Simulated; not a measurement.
# BP (F-43m): modes against uniaxial strain along [110], part 2 of 3

Wanted: the shifts of the zone-centre modes of BP (F-43m) with strain.

DFT LDA, scalar-relativistic, plane waves, PAW; PAW set soft_1.

So far. Step 3 (Tight relaxation): The forces vanish by symmetry and the pressure is 0.000 GPa, within the tolerances set. The cell now holds 11.32 Å³/atom.

### Step 4. Zone-centre response at rest

The modes at rest are the reference of the series, and the response to a field gives the dielectric tensor and the Born charges.

File input.yaml:

```yaml
crystal:
  lattice:
    - [0.0, 2.2452912049, 2.2452912049]
    - [2.2452912049, 0.0, 2.2452912049]
    - [2.2452912049, 2.2452912049, 0.0]
  atoms:
    - { symbol: B, position: [0.0, 0.0, 0.0] }
    - { symbol: P, position: [0.75, 0.75, 0.75] }
kpoints:
  mp_grid: { grid: [12, 12, 12] }
hamiltonian:
  xc: lda
  pseudopotentials: { kind: paw, paw: { folder: soft_1 }, xc_functional: pbe }
scf:
  occupations: { method: fixed }
output:
  eigenvalues: true
phonons:
  method: dfpt
  dielectric: true
  rigid_motions: translations
```

On the command line:

```console
> dft run input.yaml --threads 4 --pin off --max-ram 10240MiB --backend cpu --events-out ev --progress --plain --runs-dir out
```

Numbers of over 12 decimals in the logs are rounded to 6 here.

The program printed:

```text
[...]
Crystal: 2 atoms, lattice volume = 22.639 Å³
Basis set: ecut = 420 eV, 459 PW (Γ), exchange–correlation on 48×48×48 points (8 copies of the dense FFT grid, shifted against one another)
Bands: 8, of which v1, the nominal top of the filled ones, is band 4 counted from 1 (3 counted from 0)
Symmetry: 24 space group operations
k-points: 280 of 1728 (irreducible under 4 space group operations, time reversal used)
[...]
SCF iter   1: F=—  HF=-877.483926 eV  |F-HF|=—  |Δ(HF+E_count)|=         —  Δρ=9.63e-2  dr2=2.35e0  ethr=3.10e-3  ⟨swp⟩=5.2  Hψ=16403  notcnv=0  defer=531
[...]
SCF iter   7: F=-876.637424 eV  HF=-876.637424 eV  |F-HF|=5.62e-11  |Δ(HF+E_count)|=   2.24e-9  Δρ=5.51e-7  dr2=8.85e-11  ethr=1.25e-12  ⟨swp⟩=9.3  Hψ=19154  notcnv=0
SCF 1 converged in 7 iterations: F = -876.637424 eV  dr2 = 8.85e-11
[...]
NSCF: frozen V_eff on 1 k-points
DFPT response loops at Γ: preconditioner auto → none (the input reference at scf.mixing.eps_inf says where Resta's filter doesn't serve); β = 0.50; Broyden in place of MSR1
── the response to a field inside a basis, on 12×12×12 k-points: an SCF that follows is theirs, and a resumed run solves both again ──
Bands: 5, of which v1, the nominal top of the filled ones, is band 4 counted from 1 (3 counted from 0)
k-points: 182 of 1728 (irreducible under 6 space group operations, time reversal used)
[...]
Eigensolver: Dense (182 Hₖ)
SCF iter   1: F=—  HF=-876.637631 eV  |F-HF|=—  |Δ(HF+E_count)|=         —  Δρ=1.28e-4  dr2=4.42e-7  ethr=1.00e-1
[...]
SCF iter   3: F=-876.637632 eV  HF=-876.637632 eV  |F-HF|=2.98e-9  |Δ(HF+E_count)|=   1.84e-7  Δρ=3.61e-6  dr2=3.83e-9  ethr=1.41e-9
SCF 1 converged in 3 iterations: F = -876.637632 eV  dr2 = 3.83e-9
[...]
SCF converged after 7 iterations
Free energy (F): -876.637424 eV
[...]
Internal energy: -876.637424 eV  (E = F + TS)
E sigma→0 (E₀):  -876.637424 eV
Fermi energy:    9.465788 eV
[...]
--- Band table (eV; the first three rows and the last of 280) ---
[...]
--- Phonons (Γ-DFPT): 2 representative perturbations + reference, on 280 of 1728 k-points (Σ response iterations 5) ---
  k mesh reduced under 4 symmetry operations, with k and −k counted as one. Each operation leaves every solved perturbation unchanged. A smaller set is not considered because the run solves the response to a homogeneous field
  ASR residual: 2.544e-4 → 0.000e0 eV/Å²; symmetrization residual: 1.251e-7 eV/Å²
  ASR residual per site (eV/Å²): 1.83e-4 2.54e-4
  Γ frequencies (cm⁻¹): 0.00 0.00 0.00 820.90 820.90 820.90
  ε∞ (high-frequency dielectric tensor):
        9.184069     0.000000    -0.000000
        0.000000     9.184069     0.000000
       -0.000000     0.000000     9.184069
  ε⁰ (static dielectric tensor: ions relaxed, cell fixed):
        9.349081     0.000000    -0.000000
        0.000000     9.349081     0.000000
       -0.000000     0.000000     9.349081
  ε⁰ − ε∞ (ionic part):
        0.165012    -0.000000    -0.000000
       -0.000000     0.165012    -0.000000
       -0.000000    -0.000000     0.165012
  softest optical mode at Γ: 820.90 cm⁻¹; the repairs (sum rule, projections) moved no ω² at Γ by more than (2.15 cm⁻¹)²
  Born effective charges Z* (e; rows j = field, columns β = displacement):
    site 0:
        -0.64028    0.00000    0.00000
        -0.00000   -0.64028   -0.00000
        -0.00000   -0.00000   -0.64028
    site 1:
         0.64028   -0.00000   -0.00000
         0.00000    0.64028    0.00000
         0.00000    0.00000    0.64028
  Z* charge neutrality: 2.393e-5 e pre-enforcement
  solved inside a basis spanned on kpoints, on 12×12×12 k-points, its susceptibility summed on 16×16×16: ε∞ is read to err by 2.5e-2, Z* by 5.5e-3 e (field_mesh: kpoints solves on kpoints); Z* is corrected for what the basis lacks
  optical modes at Γ without the LO–TO term, one row a degenerate level:
      ω (cm⁻¹)  modes    IR ((D/Å)²/amu)
        820.90      3             3.5409
  optical modes at Γ + LO–TO along q̂ = [1.0000, 0.0000, 0.0000]:
      ω (cm⁻¹)  modes    IR ((D/Å)²/amu)
        820.90      2             2.3606
        828.24      1             1.1803
  optical modes at Γ + LO–TO along q̂ = [0.0000, 1.0000, 0.0000]:
      ω (cm⁻¹)  modes    IR ((D/Å)²/amu)
        820.90      2             2.3606
        828.24      1             1.1803
  optical modes at Γ + LO–TO along q̂ = [0.0000, 0.0000, 1.0000]:
      ω (cm⁻¹)  modes    IR ((D/Å)²/amu)
        820.90      2             2.3606
        828.24      1             1.1803
```

Elapsed: 8.8 s, on 4 threads of Arm Neoverse V2, shared host; peak memory 0.5 GiB; 32 s of CPU time.

The column dr2 measures how far the density is from self-consistency, as an energy; F and HF (Harris–Foulkes) agree once it is small.

Numbers from this step:

| Quantity | Value |
| --- | --- |
| sum-rule residual before enforcement | 2.54e-4 eV/Å² |
| miss of the charge sum rule | 2.39e-5 e |
| estimated error of the dielectric tensor | 0.02525 |
| estimated error of the Born charges | 0.005466 e |
| point group | -43m |
| highest optical mode at the zone centre (no LO-TO term) | 820.9 cm⁻¹ |
| lowest optical zone-centre mode | 820.9 cm⁻¹ |
| mean high-frequency dielectric constant | 9.184 |
| largest Born charge (third of the trace) | -0.6403 e |
| mean static dielectric constant | 9.349 |
| top of the zone-centre spectrum with the field | 828.2 cm⁻¹ |

Without the LO-TO term. Patterns of degenerate modes are one choice out of their space. Modes at Γ, with each element's share of the kinetic energy:

```csv
mode,frequency (cm⁻¹),symmetry,B %,P %
1,0.0,acoustic,26,74
2,0.0,acoustic,26,74
3,0.0,acoustic,26,74
4,820.9,T2,74,26
5,820.9,T2,74,26
6,820.9,T2,74,26
```

Displacements in mode 4 (820.9 cm⁻¹), the largest set to 1:
```
B1   0.00  1.00  0.00
P2   0.00 -0.35  0.00
```

Optical modes at the zone centre, without and with the macroscopic field of the longitudinal modes; each column is sorted by frequency, so a row need not hold one and the same mode. Modes with and without the field, by row:

```csv
rank among optical modes,no field (cm⁻¹),"q along (1, 0, 0) (cm⁻¹)"
1,820.9,820.9
2,820.9,820.9
3,820.9,828.2
```

Born charge (rows field, columns displacement) (e), principal values of the symmetric part by kind of site:

```csv
atom,atoms with these values,low,middle,high,mean
B1,1,-0.6403,-0.6403,-0.6403,-0.6403
P2,1,0.6403,0.6403,0.6403,0.6403
```

In full for B1:

```
-0.6403  0.0000  0.0000
 0.0000 -0.6403  0.0000
 0.0000  0.0000 -0.6403
```

High-frequency dielectric tensor:

```
9.18 0.00 0.00
0.00 9.18 0.00
0.00 0.00 9.18
```

Static dielectric tensor (ions relaxed, fixed cell):

```
9.35 0.00 0.00
0.00 9.35 0.00
0.00 0.00 9.35
```

Transverse modes. Infrared lines, with heights relative to the strongest:

```csv
position (cm⁻¹),label,relative intensity
821,T2,100
```

Before it was imposed, the acoustic sum rule was missed by 2.5e-4 eV/Å² and the charge sum rule by 2.4e-5 e. Small misses are needed for a sound result but don't prove that mesh and cutoff are converged. The lowest optical mode is real, 821 cm⁻¹.

### Step 5. A member of the series: uniaxial strain of +4 % along [110]

The cell takes a uniaxial strain of +4 % along [110]. The strained length and the angles are held, while the rest of the cell and the atoms relax.

File input.yaml:

```yaml
crystal:
  lattice:
    - [0.045538488, 2.289564365, 2.2295605521]
    - [2.289564365, 0.045538488, 2.2295605521]
    - [2.335102853, 2.335102853, 0.0]
  atoms:
    - { symbol: B, position: [-0.0013064939, -0.0013064939, 0.0013064939] }
    - { symbol: P, position: [0.7513064939, 0.7513064939, 0.7486935061] }
  conventional_axes: [[0, 0, 1], [1, -1, 0], [1, 1, -1]]
kpoints:
  mp_grid: { grid: [12, 12, 12] }
hamiltonian:
  xc: lda
  pseudopotentials: { kind: paw, paw: { folder: soft_1 }, xc_functional: pbe }
scf:
  occupations: { method: gaussian, width: 0.02 }
output:
  forces: true
  stress: true
  eigenvalues: true
relax:
  adjacent_minimum: "off"
  f_tol: 0.001
  max_steps: 60
  cell: { stress_tol: 0.01, fix: [a, angles] }
```

The program printed:

```text
[...]
Crystal: 2 atoms, lattice volume = 23.366 Å³
Basis set: ecut = 420 eV, 463 PW (Γ)
Bands: 8, of which v1, the nominal top of the filled ones, is band 4 counted from 1 (3 counted from 0)
Symmetry: 4 space group operations
[...]
k-points: 280 of 1728 (time reversal used)
[...]
--- Band table (eV; the first three rows and the last of 280) ---
[...]
--- Relaxed structure (4 steps of the walk, 4 accepted, 1 SCFs on fresh bases) ---
[...]
cell:  # Å, volume = 23.3060 Å³
    - [0.045725, 2.289377, 2.224216]
    - [2.289377, 0.045725, 2.224216]
    - [2.335102853, 2.335102853, 0.0]
  atoms:
    - { symbol: B, position: [-0.00169995, -0.00169995, 0.00169995] }
    - { symbol: P, position: [0.751700, 0.751700, 0.748300] }
[key lines of the parts left out:]
SCF converged after 5 iterations
Free energy (F): -876.596146 eV
Fermi energy:    9.532351 eV
P = ⅓ Tr σ = -4.7183 GPa (-47.183 kbar)
```

Wall time 8.2 s (4 threads); peak memory 0.38 GiB; 31 s of CPU time.

The steps of the relaxation:

```csv
step,energy less that of the first step (eV),largest force component (eV/Å),pressure (GPa),volume (Å³)
1,0.0000,0.0604,-5.09,23.37
2,-0.0002,0.0290,-4.78,23.32
3,-0.0003,0.0011,-4.68,23.30
4,-0.0003,0.0002,-4.72,23.31
5*,-0.0002,0.0002,-4.72,23.31
```

Relaxation steps marked * repeat the geometry before them on a plane-wave basis chosen anew for their cell, so energy and pressure can jump there.

Forces are held to the 4 operations that the run works with; a distortion that breaks them can't arise in this run.

```csv
"conventional cell, symmetrised",before,after,change
a (Å),3.174,3.173,-0.0 %
b (Å),3.302,3.302,-0.0 %
c (Å),4.459,4.448,-0.2 %
volume (Å³/atom),11.68,11.65,-0.3 %
```

The relaxed structure:

```cif
data_structure
_symmetry_space_group_name_H-M 'P 1'
_symmetry_Int_Tables_number 1
_cell_length_a 3.1923
_cell_length_b 3.1923
_cell_length_c 3.3023
_cell_angle_alpha 58.853
_cell_angle_beta 58.853
_cell_angle_gamma 59.601
_cell_volume 23.31
loop_
_atom_site_label
_atom_site_type_symbol
_atom_site_fract_x
_atom_site_fract_y
_atom_site_fract_z
_atom_site_occupancy
B1 B 0.99830 0.99830 0.00170 1
P2 P 0.75170 0.75170 0.74830 1
```

This step gave:

- pressure: -4.718 GPa
- gap on the k-mesh: 0.6044 eV
- volume per atom: 11.65 Å³

The largest force component left is 0.20 meV/Å.

### Step 6. Zone-centre modes of the member: uniaxial strain of +4 % along [110]

The zone-centre modes follow for uniaxial strain of +4 % along [110].

input.yaml, the sections that differ from step 5:

```yaml
crystal:
  lattice:
    - [0.0457254012, 2.2893774518, 2.2242157794]
    - [2.2893774518, 0.0457254012, 2.2242157794]
    - [2.335102853, 2.335102853, 0.0]
  atoms:
    - { symbol: B, position: [-0.0016999477, -0.0016999477, 0.0016999477] }
    - { symbol: P, position: [0.7516999477, 0.7516999477, 0.7483000523] }
scf:
  occupations: { method: fixed }
output:
  eigenvalues: true
phonons:
  method: dfpt
# kpoints, hamiltonian: as in step 5
# relax: removed
```

The program printed:

```text
zone centre: on kpoints.mp_grid the ground state, and the responses unless they are solved on pairs of k-points, stand on 476 of the mesh's 1728 k-points, reduced under 2 symmetry operations, with k and −k counted as one. Each operation leaves every solved displacement unchanged or reverses it
[...]
Crystal: 2 atoms, lattice volume = 23.306 Å³
Basis set: ecut = 420 eV, 463 PW (Γ), exchange–correlation on 48×48×48 points (8 copies of the dense FFT grid, shifted against one another)
Bands: 8, of which v1, the nominal top of the filled ones, is band 4 counted from 1 (3 counted from 0)
Symmetry: 4 space group operations
k-points: 476 of 1728 (irreducible under 2 space group operations, time reversal used)
[...]
SCF iter   1: F=—  HF=-877.379646 eV  |F-HF|=—  |Δ(HF+E_count)|=         —  Δρ=9.16e-2  dr2=2.20e0  ethr=3.10e-3  ⟨swp⟩=5.2  Hψ=27893  notcnv=0  defer=920
[...]
SCF iter   8: F=-876.596147 eV  HF=-876.596147 eV  |F-HF|=3.75e-12  |Δ(HF+E_count)|=  8.99e-11  Δρ=1.54e-7  dr2=7.36e-12  ethr=1.25e-12  ⟨swp⟩=10.1  Hψ=28819  notcnv=0
SCF 1 converged in 8 iterations: F = -876.596147 eV  dr2 = 7.36e-12
[...]
SCF converged after 8 iterations
Free energy (F): -876.596147 eV
[...]
Internal energy: -876.596147 eV  (E = F + TS)
E sigma→0 (E₀):  -876.596147 eV
Fermi energy:    9.230161 eV
[...]
--- Band table (eV; the first three rows and the last of 476) ---
[...]
ASR residual: 4.385e-5 → 0.000e0 eV/Å²; symmetrization residual: 1.478e-7 eV/Å²
  ASR residual per site (eV/Å²): 3.27e-5 4.38e-5
  Γ frequencies (cm⁻¹): 0.00 0.00 0.00 769.24 798.54 818.74
  non-analytic LO–TO correction: not included (Born effective charges unavailable; polar crystals: no LO–TO splitting at Γ)
```

Elapsed: 8.6 s, on 4 threads; peak memory 0.5 GiB.

This step gave:

```
sum-rule residual before enforcement                    : 4.38e-5 eV/Å²
point group                                             : mm2
highest optical mode at the zone centre (no LO-TO term) : 818.7 cm⁻¹
lowest optical zone-centre mode                         : 769.2 cm⁻¹
```

Without the LO-TO term. Patterns of degenerate modes are one choice out of their space. Modes at Γ, with each element's share of the kinetic energy:

```csv
mode,frequency (cm⁻¹),symmetry,B %,P %
1,0.0,acoustic,26,74
2,0.0,acoustic,26,74
3,0.0,acoustic,26,74
4,769.2,B2,74,26
5,798.5,A1,74,26
6,818.7,B1,74,26
```

Displacements in mode 4 (769.2 cm⁻¹), the largest set to 1:
```
B1   1.00  1.00  0.00
P2  -0.35 -0.35  0.00
```

Displacements in mode 6 (818.7 cm⁻¹), the largest set to 1:
```
B1   1.00 -1.00  0.00
P2  -0.35  0.35  0.00
```

Without the LO-TO term the lowest optical mode is real, 769 cm⁻¹, and the highest lies at 818.7 cm⁻¹.

### Step 7. A member of the series: uniaxial strain of -4 % along [110]

The cell takes a uniaxial strain of -4 % along [110]. The strained length and the angles are held, while the rest of the cell and the atoms relax.

File input.yaml:

```yaml
crystal:
  lattice:
    - [-0.0455294349, 2.2010089916, 2.2606514962]
    - [2.2010089916, -0.0455294349, 2.2606514962]
    - [2.1554795568, 2.1554795568, 0.0]
  atoms:
    - { symbol: B, position: [0.0014998934, 0.0014998934, -0.0014998934] }
    - { symbol: P, position: [0.7485001066, 0.7485001066, 0.7514998934] }
  conventional_axes: [[0, 0, 1], [1, -1, 0], [1, 1, -1]]
kpoints:
  mp_grid: { grid: [12, 12, 12] }
hamiltonian:
  xc: lda
  pseudopotentials: { kind: paw, paw: { folder: soft_1 }, xc_functional: pbe }
scf:
  occupations: { method: gaussian, width: 0.02 }
output:
  forces: true
  stress: true
  eigenvalues: true
relax:
  adjacent_minimum: "off"
  f_tol: 0.001
  max_steps: 60
  cell: { stress_tol: 0.01, fix: [a, angles] }
```

The program printed:

```text
[...]
Crystal: 2 atoms, lattice volume = 21.894 Å³
Basis set: ecut = 420 eV, 427 PW (Γ)
Bands: 8, of which v1, the nominal top of the filled ones, is band 4 counted from 1 (3 counted from 0)
Symmetry: 4 space group operations
[...]
k-points: 280 of 1728 (time reversal used)
[...]
--- Band table (eV; the first three rows and the last of 280) ---
[...]
--- Relaxed structure (5 steps of the walk, 5 accepted, 1 SCFs on fresh bases) ---
[...]
cell:  # Å, volume = 21.9466 Å³
    - [-0.045735, 2.201214, 2.265691]
    - [2.201214, -0.045735, 2.265691]
    - [2.1554795568, 2.1554795568, 4.767377450889325e-11]
  atoms:
    - { symbol: B, position: [0.00204119, 0.00204119, -0.00204119] }
    - { symbol: P, position: [0.747959, 0.747959, 0.752041] }
[key lines of the parts left out:]
SCF converged after 5 iterations
Free energy (F): -876.589002 eV
Fermi energy:    10.569144 eV
P = ⅓ Tr σ = 5.8819 GPa (58.819 kbar)
```

Run time: 9.2 s. Hardware: 4 threads; peak memory 0.38 GiB.

(Part 2 of 3 ends here.)

[Logs are printed without paths, hosts, clocks, repeated set-up lines and the standing remarks that a program may print on its own settings, such as how far it seeks lower states.]

[Hosts, paths, dates, database ids (printed as entryN), source tags and the programs' standing remarks are cut or masked in the printed files.]
